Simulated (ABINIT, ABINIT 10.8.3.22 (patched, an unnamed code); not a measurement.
## How the form of the self-energy moves the gap of NaCl (Fm-3m)

Wanted: the gap of NaCl (Fm-3m) under several approximations, with cost.

Main program and level: ABINIT 10.8.3.22 (patched build); PBE and many-body steps on it, plane waves.

Report form: the programs' logs are mostly left out.

The database entry behind the starting cell differs from later determinations by our own check (an axis about 0.4 % short against later determinations), so it need not match the best structure at ambient conditions.

### 1. The starting structure

Symmetry: Fm-3m, No. 225, cubic system. Conventional cell: a = 5.620 Å, b = 5.620 Å, c = 5.620 Å, α = 90.00°, β = 90.00°, γ = 90.00°. Na has 6 Cl at 2.81 Å nearest. Nearest to Cl lie 6 Na at 2.81 Å. Farther neighbours and most contacts between anions are not listed.

The cell and positions come from the Crystallography Open Database and are kept as given unless a step says otherwise.

### 2. Empty states on the mesh, 4×4×4 mesh, 88 bands

This step: ABINIT 10.8.3.22 (patched build); DFT, PBE, plane waves, norm-conserving pseudopotentials.

The sums over transitions need many empty states on a uniform mesh; this step solves for them.

File run.abi:

```
acell 3*1.0 Angstrom
rprim 
  0.000000000000 2.810000000000 2.810000000000
  2.810000000000 0.000000000000 2.810000000000
  2.810000000000 2.810000000000 0.000000000000
ntypat 2
znucl 11 17
natom 2
typat 1 2
xred 
  0.000000000000 0.000000000000 0.000000000000
  0.500000000000 0.500000000000 0.500000000000
pp_dirpath "pseudos"
pseudos "Na.upf, Cl.upf"
ecut 38
ngkpt 4 4 4
nshiftk 1
shiftk 0 0 0
kptopt 1
chksymbreak 0
iscf -2
irdden 1
istwfk *1
nband 88
nbdbuf 8
tolwfr 1e-09
nstep 60
prtvol 0
indata_prefix "in"
outdata_prefix "out"
tmpdata_prefix "tmp"
```

Started as:

```bash
abinit run.abi > log
```

Elapsed: 52 s, on 1 MPI rank of Arm Neoverse V1, shared host; peak memory 0.1 GiB.

This step gave:

```yaml
gap: 5.150 eV
k_of_the_valence_top: 0, 0, 0
k_of_the_conduction_bottom: 0, 0, 0
least_direct_gap: 5.150 eV
k_points_computed: 8
lowest_point_of_the_top_converged_band_above_the_valence_top: 76.1511 eV
```

On this mesh the gap is 5.150 eV.

The density comes from a self-consistent run that is not shown.

### 3. Screening, 4×4×4 mesh, 37 bands, screening to 114.3 eV

The RPA dielectric matrix is built and inverted for each q.

This step: RPA screening on PBE, plane waves, norm-conserving pseudopotentials.

run.abi, as its differences from that of step 2:

```diff
@@ -20,10 +20,11 @@
 chksymbreak 0
-iscf -2
-irdden 1
 istwfk *1
-nband 88
-nbdbuf 8
-tolwfr 1e-09
-nstep 60
-prtvol 0
+occopt 1
+irdwfk 1
+optdriver 3
+nband 37
+ecuteps 4.2
+inclvkb 2
+awtr 1
+symchi 1
 indata_prefix "in"
```

Started as:

```bash
abinit run.abi > log
```

It took 14 s on 1 MPI rank; peak memory 0.19 GiB.

Numbers from this step:

| Property | Result |
| --- | --- |
| ε∞ with local fields, on this mesh, along the program's q direction | 2.360 |
| the same without local fields | 2.774 |
| plasma frequency | 22.30 eV |
| plane waves in the screening matrix | 113 |

Local fields lower ε∞ by 15 %. On a Γ-centred mesh this coarse the value itself is usually too large, while a short band sum pulls it down.

### 4. G0W0, Godby-Needs plasmon pole

The self-energy is evaluated for the states that the input lists, and the levels follow from it, in one-shot runs by the linearised quasiparticle equation.

This step: G0W0 on PBE, plane waves, norm-conserving pseudopotentials.

run.abi, as its differences from that of step 3:

```diff
@@ -23,8 +23,15 @@
 irdwfk 1
-optdriver 3
+optdriver 4
 nband 37
+gwcalctyp 0
+ecutsigx 38
+symsigma 1
+nkptgw 1
+kptgw 
+  0.0000000000 0.0000000000 0.0000000000
+bdgw 
+  6 12
 ecuteps 4.2
-inclvkb 2
-awtr 1
-symchi 1
+irdscr 1
+ppmodel 1
 indata_prefix "in"
```

Started as:

```bash
abinit run.abi > log
```

Wall time 4.3 s (1 MPI rank); peak memory 0.23 GiB.

Numbers from this step:

| Property | Result |
| --- | --- |
| G0W0 gap on the points computed | 7.917 eV |
| starting gap on the mesh | 5.150 eV |
| k of the valence top | 0, 0, 0 |
| k of the conduction bottom | 0, 0, 0 |
| Z at the valence top | 0.816 |
| Z at the conduction bottom | 0.867 |
| least direct G0W0 gap on the computed points | 7.917 eV |

The gap on the mesh goes from 5.15 eV to 7.92 eV, a correction of +2.77 eV.

### 5. G0W0, Hybertsen-Louie plasmon pole

run.abi, as its differences from that of step 4:

```diff
@@ -35,3 +35,3 @@
 irdscr 1
-ppmodel 1
+ppmodel 2
 indata_prefix "in"
```

Started as:

```bash
abinit run.abi > log
```

The job ended after 4.2 s (1 MPI rank; peak memory 0.24 GiB).

Numbers from this step:

```yaml
g0w0_gap_on_the_points_computed: 7.971 eV
starting_gap_on_the_mesh: 5.150 eV
k_of_the_valence_top: 0, 0, 0
k_of_the_conduction_bottom: 0, 0, 0
z_at_the_valence_top: 0.89
z_at_the_conduction_bottom: 0.905
least_direct_g0w0_gap_on_the_computed_points: 7.971 eV
```

Against G0W0 in ABINIT (4×4×4 mesh, 37 bands, screening to 114.3 eV, Godby-Needs plasmon pole), the gap moves by +0.054 eV.

### 6. G0W0, von der Linden-Horsch plasmon pole

run.abi, as its differences from that of step 5:

```diff
@@ -35,3 +35,3 @@
 irdscr 1
-ppmodel 2
+ppmodel 3
 indata_prefix "in"
```

Started as:

```bash
abinit run.abi > log
```

Run time: 3.5 s. Hardware: 1 MPI rank; peak memory 0.24 GiB.

This step gave:

| Quantity | Value |
| --- | --- |
| G0W0 gap on the points computed | 8.06 eV |
| starting gap on the mesh | 5.150 eV |
| k of the valence top | 0, 0, 0 |
| k of the conduction bottom | 0, 0, 0 |
| least direct G0W0 gap on the computed points | 8.06 eV |

Against G0W0 in ABINIT (4×4×4 mesh, 37 bands, screening to 114.3 eV, Godby-Needs plasmon pole), the gap moves by +0.143 eV.

### 7. One-shot COHSEX

This step: one-shot COHSEX on PBE, plane waves, norm-conserving pseudopotentials.

run.abi, as its differences from that of step 6:

```diff
@@ -25,3 +25,3 @@
 nband 37
-gwcalctyp 0
+gwcalctyp 7
 ecutsigx 38
@@ -35,3 +35,2 @@
 irdscr 1
-ppmodel 3
 indata_prefix "in"
```

Started as:

```bash
abinit run.abi > log
```

It took 2.8 s on 1 MPI rank; peak memory 0.23 GiB.

Numbers from this step:

- quasiparticle gap on the points computed: 9.356 eV
- starting gap on the mesh: 5.150 eV
- k of the valence top: 0, 0, 0
- k of the conduction bottom: 0, 0, 0
- least direct quasiparticle gap on the computed points: 9.356 eV

Against G0W0 in ABINIT (4×4×4 mesh, 37 bands, screening to 114.3 eV, Godby-Needs plasmon pole), the gap moves by +1.439 eV.

### 8. One-shot Hartree-Fock

This step: one-shot Hartree-Fock on PBE, plane waves, norm-conserving pseudopotentials.

run.abi, as its differences from that of step 7:

```diff
@@ -24,4 +24,4 @@
 optdriver 4
-nband 37
-gwcalctyp 7
+nband 12
+gwcalctyp 5
 ecutsigx 38
@@ -33,4 +33,4 @@
   6 12
-ecuteps 4.2
-irdscr 1
+ixc_sigma 40
+fftgw 31
 indata_prefix "in"
```

Started as:

```bash
abinit run.abi > log
```

Run time: 2.6 s. Hardware: 1 MPI rank; peak memory 0.22 GiB.

Numbers from this step:

```
quasiparticle gap on the points computed              : 13.60 eV
starting gap on the mesh                              : 5.150 eV
k of the valence top                                  : 0, 0, 0
k of the conduction bottom                            : 0, 0, 0
least direct quasiparticle gap on the computed points : 13.60 eV
```

Against G0W0 in ABINIT (4×4×4 mesh, 37 bands, screening to 114.3 eV, Godby-Needs plasmon pole), the gap moves by +5.681 eV.

### 9. Screening, 4×4×4 mesh, 37 bands, screening to 114.3 eV

This step: RPA screening on PBE, plane waves, norm-conserving pseudopotentials.

run.abi, as its differences from that of step 8:

```diff
@@ -23,14 +23,14 @@
 irdwfk 1
-optdriver 4
-nband 12
-gwcalctyp 5
-ecutsigx 38
-symsigma 1
-nkptgw 1
-kptgw 
-  0.0000000000 0.0000000000 0.0000000000
-bdgw 
-  6 12
-ixc_sigma 40
-fftgw 31
+optdriver 3
+nband 37
+ecuteps 4.2
+inclvkb 2
+awtr 1
+symchi 1
+gwcalctyp 2
+nfreqre 16
+freqremax 40 eV
+nfreqim 8
+spmeth 1
+nomegasf 120
 indata_prefix "in"
```

Started as:

```bash
abinit run.abi > log
```

Elapsed: 19 s, on 1 MPI rank; peak memory 0.21 GiB.

Numbers from this step:

```
ε∞ with local fields, on this mesh, along the program's q direction : 2.363
the same without local fields                                       : 2.778
plasma frequency                                                    : 22.30 eV
plane waves in the screening matrix                                 : 113
```

### 10. G0W0, contour deformation

This step: G0W0 on PBE, plane waves, norm-conserving pseudopotentials.

run.abi, as its differences from that of step 9:

```diff
@@ -23,14 +23,14 @@
 irdwfk 1
-optdriver 3
+optdriver 4
 nband 37
+gwcalctyp 2
+ecutsigx 38
+symsigma 1
+nkptgw 1
+kptgw 
+  0.0000000000 0.0000000000 0.0000000000
+bdgw 
+  6 12
 ecuteps 4.2
-inclvkb 2
-awtr 1
-symchi 1
-gwcalctyp 2
-nfreqre 16
-freqremax 40 eV
-nfreqim 8
-spmeth 1
-nomegasf 120
+irdscr 1
 indata_prefix "in"
```

Started as:

```bash
abinit run.abi > log
```

Run time: 3.8 s. Hardware: 1 MPI rank; peak memory 0.27 GiB.

This step gave:

```yaml
g0w0_gap_on_the_points_computed: 7.876 eV
starting_gap_on_the_mesh: 5.150 eV
k_of_the_valence_top: 0, 0, 0
k_of_the_conduction_bottom: 0, 0, 0
least_direct_g0w0_gap_on_the_computed_points: 7.876 eV
```

Against G0W0 in ABINIT (4×4×4 mesh, 37 bands, screening to 114.3 eV, Godby-Needs plasmon pole), the gap moves by −0.041 eV.

### 11. The runs together

Times are wall times on 1 MPI rank of Arm Neoverse V1, shared host, good to a factor of about two. A run's time includes the screening step that it read.

| run | mesh | bands | screening cutoff (eV) | DFT gap (eV) | gap on the mesh (eV) | direct (eV) | ε∞ used | time |
| --- | --- | --- | --- | --- | --- | --- | --- | --- |
| G0W0, Godby-Needs plasmon pole | 4×4×4 | 37 | 114.3 | 5.150 | 7.917 | 7.917 | 2.36 | 18 s |
| G0W0, Hybertsen-Louie plasmon pole | 4×4×4 | 37 | 114.3 | 5.150 | 7.971 | 7.971 | 2.36 | 18 s |
| G0W0, von der Linden-Horsch plasmon pole | 4×4×4 | 37 | 114.3 | 5.150 | 8.060 | 8.060 | 2.36 | 18 s |
| one-shot COHSEX | 4×4×4 | 37 | 114.3 | 5.150 | 9.356 | 9.356 | 2.36 | 17 s |
| one-shot Hartree-Fock | 4×4×4 | - | - | 5.150 | 13.598 | 13.598 | - | 2.6 s |
| G0W0, contour deformation | 4×4×4 | 37 | 114.3 | 5.150 | 7.876 | 7.876 | 2.36 | 23 s |

### 12. Outcome

```json
{"G0W0, Godby-Needs plasmon pole": "7.917 eV", "G0W0, Hybertsen-Louie plasmon pole": "7.971 eV", "G0W0, von der Linden-Horsch plasmon pole": "8.060 eV", "one-shot COHSEX": "9.356 eV", "one-shot Hartree-Fock": "13.598 eV", "G0W0, contour deformation": "7.876 eV", "known limits": "not at the basis limit; coarse k mesh"}
```

In words: G0W0, Hybertsen-Louie plasmon pole: +0.054 eV against G0W0, Godby-Needs plasmon pole. G0W0, von der Linden-Horsch plasmon pole: +0.143 eV against G0W0, Godby-Needs plasmon pole. One-shot COHSEX: +1.439 eV against G0W0, Godby-Needs plasmon pole. One-shot Hartree-Fock: +5.681 eV against G0W0, Godby-Needs plasmon pole. G0W0, contour deformation: −0.041 eV against G0W0, Godby-Needs plasmon pole. Bare exchange alone opens the gap to 13.60 eV; against G0W0, correlation takes back 5.68 eV. Static COHSEX lies above G0W0: it lacks the factor Z and overstates the Coulomb hole of the filled states. Bands and cutoff are finite, so the gap is not at the basis limit. The miss can reach some tenths of an eV and take either sign; the mesh is an error of its own. In the G0W0 runs levels were corrected at 1 k point alone, so a gap called «on the mesh» is the least over those, and an edge elsewhere would be missed. The 4×4×4 mesh is coarse for this cell, which bears on the long-range parts of exchange and screening.

[Paths, hosts, dates, memory and timing lines, banners, echoed tables and standing remarks are left out of the program output.]

[Logs are printed without paths, hosts, clocks, repeated set-up lines and the standing remarks that a program may print on its own settings, such as how far it seeks lower states.]

[Runs of the session that timed out or met a known fault of the program may be left out.]

[Hosts, paths, dates, database ids (printed as entryN), source tags and the programs' standing remarks are cut or masked in the printed files.]

[G0W0 gaps are taken among the corrected bands and points alone; a level outside them can change the order at an edge.]

[Where the unnamed code stands beside ABINIT at settings called matched, ABINIT's density can come from a denser mesh and the files from another edition; pairs whose starting gaps differed by over 0.03 eV were left out, so agreement reads better than it is.]
